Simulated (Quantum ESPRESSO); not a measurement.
# Angle-resolved view of monolayer T-MgBr2, strain -4 %

How far below the vacuum do the levels of monolayer T-MgBr2, strain -4 % lie, and where along the normal do they sit?

Main program and level: Quantum ESPRESSO 7.5; DFT, PBEsol, plane waves, ultrasoft GBRV pseudopotentials, scalar-relativistic.

Report form: the programs' logs are mostly left out.

### 1. The structure

The cell holds 3 atoms: 2 Br and 1 Mg. Its edges and angles: a = 3.658 Å, b = 3.658 Å, c = 18.130 Å, α = 90.0°, β = 90.0°, γ = 120.0°. It derives from MgBr2. How the cell was made: sheets cut from a layered crystal; 1 sheet; biaxial strain (%): -4. Regions: L1, 1 atom (1 Br); L2, 1 atom (1 Mg); L3, 1 atom (1 Br). Vacuum lies along c.

### 2. Self-consistent run

The self-consistent run comes first.

scf.in

```
&control
  calculation = 'scf'
  prefix = 'pes'
  outdir = './tmp'
  pseudo_dir = './pp'
  tprnfor = .true.
/
&system
  ibrav = 0
  nat = 3
  ntyp = 2
  ecutwfc = 40.0
  ecutrho = 200.0
  occupations = 'smearing'
  nbnd = 20
  smearing = 'fd'
  degauss = 0.00147
/
&electrons
  conv_thr = 1.8e-08
  mixing_beta = 0.3
  electron_maxstep = 120
  mixing_mode = 'local-TF'
/
ATOMIC_SPECIES
Br 79.9040 br_pbesol_v1.4.uspp.F.UPF
Mg 24.3050 mg_pbesol_v1.4.uspp.F.UPF
CELL_PARAMETERS angstrom
 3.657599840 0.000000000 0.000000000
 -1.828799920 3.167572900 0.000000000
 0.000000000 0.000000000 18.129998190
ATOMIC_POSITIONS crystal
Br 0.333333330 0.666666670 0.585877030
Mg 0.000000000 0.000000000 0.500000000
Br 0.666666670 0.333333330 0.414122970
K_POINTS automatic
12 12 1 0 0 0
```

The run is started by

```console
$ OMP_NUM_THREADS=1 mpirun -n 8 pw.x -nk 8 -in scf.in > scf.out
```

Run time: 13 s. Hardware: 8 MPI ranks of AMD EPYC 7B13 (Zen 3), shared host.

Numbers from this step:

```
free energy       : -2809.1339 eV
Fermi energy      : -0.4248 eV
gap on the k-mesh : 4.886 eV
```

### 3. Planar potential and vacuum level

pp.x writes the bare plus Hartree potential and average.x takes its planar mean, whose flat part in the vacuum is the vacuum level.

pp.in

```
&inputpp
  prefix = 'pes'
  outdir = './tmp'
  filplot = 'v.dat'
  plot_num = 11
/
```

average.in

```
1
v.dat
1.0
400
3
3.779
```

The run is started by

```console
$ OMP_NUM_THREADS=1 pp.x -in pp.in > pp.out
$ OMP_NUM_THREADS=1 average.x < average.in > average.out
```

Run time: 3.5 s. Hardware: 1 MPI rank.

Numbers from this step:

* ionisation potential, upper face: 7.016 eV
* upper vacuum level less the lowest empty level (Kohn–Sham affinity): 2.130 eV
* ionisation potential, lower face: 7.016 eV

The planar mean, electrostatic potential oscillates, so the rows of the table below give means over windows of 0.91 Å about each position, cut where the curve ends. Its maxima inside the range that stand out by 2 % of the span (Å: eV): 7.48: 9.28, 8.39: -0.881, 9.74: -0.881, 10.65: 9.28. Its minima: 6.93: 0.787, 8.11: -1.85, 9.06: -5.92, 10.02: -1.85, 11.20: 0.787.

From the valence-band maximum. Planar mean, electrostatic potential against z; means over each step:

z (Å), planar mean, electrostatic potential (eV) and a bar from the least value:
```
     0.46       7.02 ##############################
     1.36       7.02 ##############################
     2.27       7.02 ##############################
     3.18       7.02 ##############################
     4.09       7.02 ##############################
     5.00       7.00 ##############################
     5.91       6.62 #############################
     6.82       3.36 ###################
     7.73       4.36 ######################
     8.64      -3.04 
     9.55      -2.72 #
    10.46       4.94 ########################
    11.37       3.36 ###################
    12.28       6.70 #############################
    13.19       7.00 ##############################
    14.10       7.02 ##############################
    15.01       7.02 ##############################
    15.92       7.02 ##############################
    16.83       7.02 ##############################
    17.74       7.02 ##############################
```

### 4. Bands by layer

The bands are solved at chosen points on the fixed potential, and their plane-wave coefficients give each state's share by layer.

bands.in

```
&control
  calculation = 'bands'
  prefix = 'pes'
  outdir = './tmp'
  pseudo_dir = './pp'
  verbosity = 'high'
/
&system
  ibrav = 0
  nat = 3
  ntyp = 2
  ecutwfc = 40.0
  ecutrho = 200.0
  occupations = 'smearing'
  nbnd = 20
  smearing = 'fd'
  degauss = 0.00147
/
&electrons
  conv_thr = 1.8e-08
  mixing_beta = 0.3
  electron_maxstep = 120
  mixing_mode = 'local-TF'
  diago_full_acc = .true.
/
ATOMIC_SPECIES
Br 79.9040 br_pbesol_v1.4.uspp.F.UPF
Mg 24.3050 mg_pbesol_v1.4.uspp.F.UPF
CELL_PARAMETERS angstrom
 3.657599840 0.000000000 0.000000000
 -1.828799920 3.167572900 0.000000000
 0.000000000 0.000000000 18.129998190
ATOMIC_POSITIONS crystal
Br 0.333333330 0.666666670 0.585877030
Mg 0.000000000 0.000000000 0.500000000
Br 0.666666670 0.333333330 0.414122970
K_POINTS crystal
48
 0.33333333 0.33333333 0.00000000 1
 0.31666667 0.31666667 0.00000000 1
 0.30000000 0.30000000 0.00000000 1
 0.28333333 0.28333333 0.00000000 1
 0.26666667 0.26666667 0.00000000 1
 0.25000000 0.25000000 0.00000000 1
 ! [... 40 more points ...]
 0.36666667 0.26666667 0.00000000 1
 0.35000000 0.30000000 0.00000000 1
```

The run is started by

```console
$ OMP_NUM_THREADS=1 mpirun -n 8 pw.x -nk 8 -in bands.in > bands.out
```

Elapsed: 17 s, on 8 MPI ranks; 2.3 min of CPU time.

A(k,E), total over k along the path and E. Zero: valence-band maximum.

Ten even steps from '0' (0.0 eV⁻¹) to '9' (4.5 eV⁻¹), each cell a mean:
```
654355556300000255320000014666
000123424677777744224343552000
233321132023333002542222100332
000000001200000230023321233000
000000000033233000000011100000
000000000000100000000000000000
000000000000000000000000000000
000000000000000000000000000000
000000000000000000000000000000
000000000000000000000000000000
000000000000000000000000000000
000000000000000000000000000000
000000000000000000000000000000
000000001357874432000000000000
000223487897579966644443320000
765577635644344564456667567767
003411253000000023332334475200
333434320000000002200000001433
774343000000000000133000000267
333333233333333333334433334443
000000000000000000000234332000
000000000000000000000000000000
```
Columns: k along the path (Å⁻¹) from 0 to 2.71; rows upwards: E (eV) from -4.77 to 7.65.

A(k,E), top over k along the path and E. Zero: valence-band maximum.

Values in eV⁻¹, 12 rows by 16 columns, each cell a mean:
```
0.38 0.28 0.50 0.65 0.64 0.49 0.42 0.43 0.62 0.49 0.28 0.24 0.17 0.38 0.40 0.38
0.18 0.21 0.19 0.17 0.27 0.26 0.32 0.30 0.23 0.35 0.48 0.30 0.29 0.23 0.24 0.19
0.01 0.01 0.01 0.01 0.03 0.25 0.27 0.27 0.14 0.01 0.01 0.14 0.21 0.10 0.01 0.01
0.00 0.00 0.00 0.00 0.00 0.01 0.01 0.01 0.01 0.00 0.00 0.00 0.00 0.00 0.00 0.00
0.00 0.00 0.00 0.00 0.00 0.00 0.01 0.00 0.00 0.00 0.00 0.00 0.00 0.00 0.00 0.00
0.00 0.00 0.00 0.00 0.00 0.01 0.01 0.01 0.01 0.00 0.00 0.00 0.00 0.00 0.00 0.00
0.00 0.00 0.01 0.01 0.01 0.02 0.03 0.03 0.02 0.01 0.01 0.01 0.01 0.01 0.01 0.00
0.02 0.03 0.05 0.22 0.58 1.01 1.26 1.18 0.70 0.40 0.35 0.32 0.26 0.06 0.02 0.02
0.59 0.67 0.90 0.82 0.86 0.58 0.33 0.40 0.87 0.80 0.59 0.65 0.78 0.98 0.68 0.57
0.47 0.55 0.42 0.53 0.17 0.02 0.01 0.01 0.06 0.32 0.35 0.25 0.18 0.25 0.52 0.45
0.69 0.56 0.46 0.23 0.23 0.22 0.25 0.22 0.23 0.25 0.47 0.48 0.31 0.37 0.52 0.69
0.01 0.02 0.01 0.01 0.01 0.01 0.01 0.01 0.01 0.01 0.01 0.09 0.26 0.18 0.04 0.02
```
Columns: k along the path (Å⁻¹) from 0 to 2.71; rows upwards: E (eV) from -4.77 to 7.65.

A(k,E), middle over k along the path and E. Zero: valence-band maximum.

Ten even steps from '_' (0.00 eV⁻¹) to '@' (0.93 eV⁻¹), each cell a mean:
```
@@%%**==**++--::::..__________....::::::..________..++@@@@@@
______..--====..........____......::::::========++**::______
====++++==::..--..____......______::====::::::::..__..++++==
________________....__________::::____::----::..--====______
____________________::::..::::______________::::..__________
____________________________________________________________
____________________________________________________________
____________________________________________________________
____________________________________________________________
____________________________________________________________
____________________________________________________________
____________________________________________________________
____________________________________________________________
______________________......________________________________
______________......::......::::......______________________
----::........__......................::::::::--::::::::::--
______..____......______________..____....::::::--==::..____
____::::::::..____________________....________________::..__
====::......__________________________....____________..--==
..::::::::------====--======--==--==------::........::::::..
__________________________________________....::......______
____________________________________________________________
```
Columns: k along the path (Å⁻¹) from 0 to 2.71; rows upwards: E (eV) from -4.77 to 7.65.

Peaks of A(k,E) at the labelled points: for each region the eleven nearest the zero at most, each over 6 % of that point's highest, and the highest may be left out; weight and spread sum the levels within three half widths or 0.3 eV, so near peaks share levels. Peaks of the spectral function, the first 40 of 66 rows:

```
point  weight on  E (eV)  A (1/eV)  weight near the peak  rms spread of levels (eV)
    K      total   -3.31     6.518                     1                          0
    K      total   -2.83     12.86                     2                          0
    K      total   -2.29     6.433                     1                          0
    K      total   -1.09     12.57                     2                          0
    K      total    6.25     6.283                     1                          0
    K      total    7.57     12.45                     2                          0
    K        top   -3.31     1.905                 0.292                          0
    K        top   -2.83     3.796                  0.59                          0
    K        top   -2.29     2.333                 0.364                          0
    K        top   -1.09     3.903                 0.621                          0
    K        top    6.25     1.431                 0.228                          0
    K        top    7.57     2.934                 0.471                          0
    K     middle   -3.31     0.672                 0.103                          0
    K     middle   -2.83     1.632                 0.255                          0
    K     middle   -1.09     1.191                 0.189                          0
    K     middle    6.25     2.114                 0.337                          0
    K     middle    7.57     3.932                 0.632                          0
    Γ      total   -3.53     6.371                     1                          0
    Γ      total   -1.07     6.367                     1                          0
    Γ      total   -0.31     12.99                     2                          0
    Γ      total   -0.01     12.81                     4                      0.152
    Γ      total    4.89       6.3                     1                          0
    Γ      total    6.05     6.434                     1                          0
    Γ      total    6.79     8.107                     2                      0.042
    Γ      total    6.85     8.158                     2                      0.042
    Γ        top   -3.53     1.588                 0.249                          0
    Γ        top   -1.07      1.89                 0.296                          0
    Γ        top   -0.31     4.487                  0.69                          0
    Γ        top   -0.01     4.669                  1.42                      0.152
    Γ        top    4.89     1.831                 0.291                          0
    Γ        top    6.05     1.977                 0.308                          0
    Γ        top    6.85     2.236                 0.461                      0.039
    Γ     middle   -3.53     1.659                 0.261                          0
    Γ     middle   -1.07     0.472                 0.075                          0
    Γ     middle   -0.31     0.664                 0.103                          0
    Γ     middle   -0.01     0.363                 0.158                      0.144
    Γ     middle    4.89     0.873                 0.139                          0
    Γ     middle    6.05     0.467                 0.073                          0
    Γ     middle    6.85     0.248                 0.047                      0.035
    M      total   -3.91     6.304                     1                          0
```

States with weight above 0.08 nearest the zero at K of the zone, within the window kept, -3.9 to 7.7 eV (levels that the program groups as degenerate share a row):

```
E (eV)  weight, total  weight, top  weight, middle
 -3.31           1.00         0.29            0.10
 -2.83           2.00         0.59            0.26
 -2.28           1.00         0.36            0.02
 -1.09           2.00         0.62            0.19
  6.25           1.00         0.23            0.34
  7.57           2.00         0.47            0.63
```

States with weight above 0.08 nearest the zero at Γ of the zone, within the window kept, -3.9 to 7.7 eV (levels that the program groups as degenerate share a row):

```
E (eV)  weight, total  weight, top  weight, middle
 -3.53           1.00         0.25            0.26
 -1.06           1.00         0.30            0.07
 -0.30           2.00         0.69            0.10
  0.00           2.00         0.73            0.06
  4.89           1.00         0.29            0.14
  6.05           1.00         0.31            0.07
  6.78           1.00         0.14            0.01
  6.86           1.00         0.32            0.04
```

States with weight above 0.08 nearest the zero at M of the zone, within the window kept, -3.9 to 7.7 eV (levels that the program groups as degenerate share a row):

```
E (eV)  weight, total  weight, top  weight, middle
 -3.90           1.00         0.29            0.12
 -3.38           1.00         0.32            0.10
 -1.70           1.00         0.29            0.14
 -1.20           1.00         0.33            0.07
 -1.04           1.00         0.29            0.11
 -0.61           1.00         0.37            0.02
  5.39           1.00         0.23            0.24
  6.48           1.00         0.26            0.18
  6.70           1.00         0.25            0.23
```

### 5. Summary of results

| Property | Result |
| --- | --- |
| ionisation potential | 7.02 eV |
| electron affinity (Kohn–Sham) | 2.13 eV |

The valence top of monolayer T-MgBr2, strain -4 % lies 7.02 eV below the vacuum and the lowest empty level 2.13 eV. The gap on the path is direct at Γ. The strain counts from the parent's lattice, not from this functional's own. The affinity uses the Kohn–Sham gap, which is too small, so the true affinity is lower and the true ionisation potential usually higher.

[Logs are printed without paths, hosts, clocks, repeated set-up lines and the standing remarks that a program may print on its own settings, such as how far it seeks lower states.]

[Hosts, paths, dates, database ids (printed as entryN), source tags and the programs' standing remarks are cut or masked in the printed files.]

[Maps of the electrostatic potential energy from the unnamed code leave out the sawtooth potential of an applied field or a dipole correction, so their vacuum need not be flat; work functions include it.]
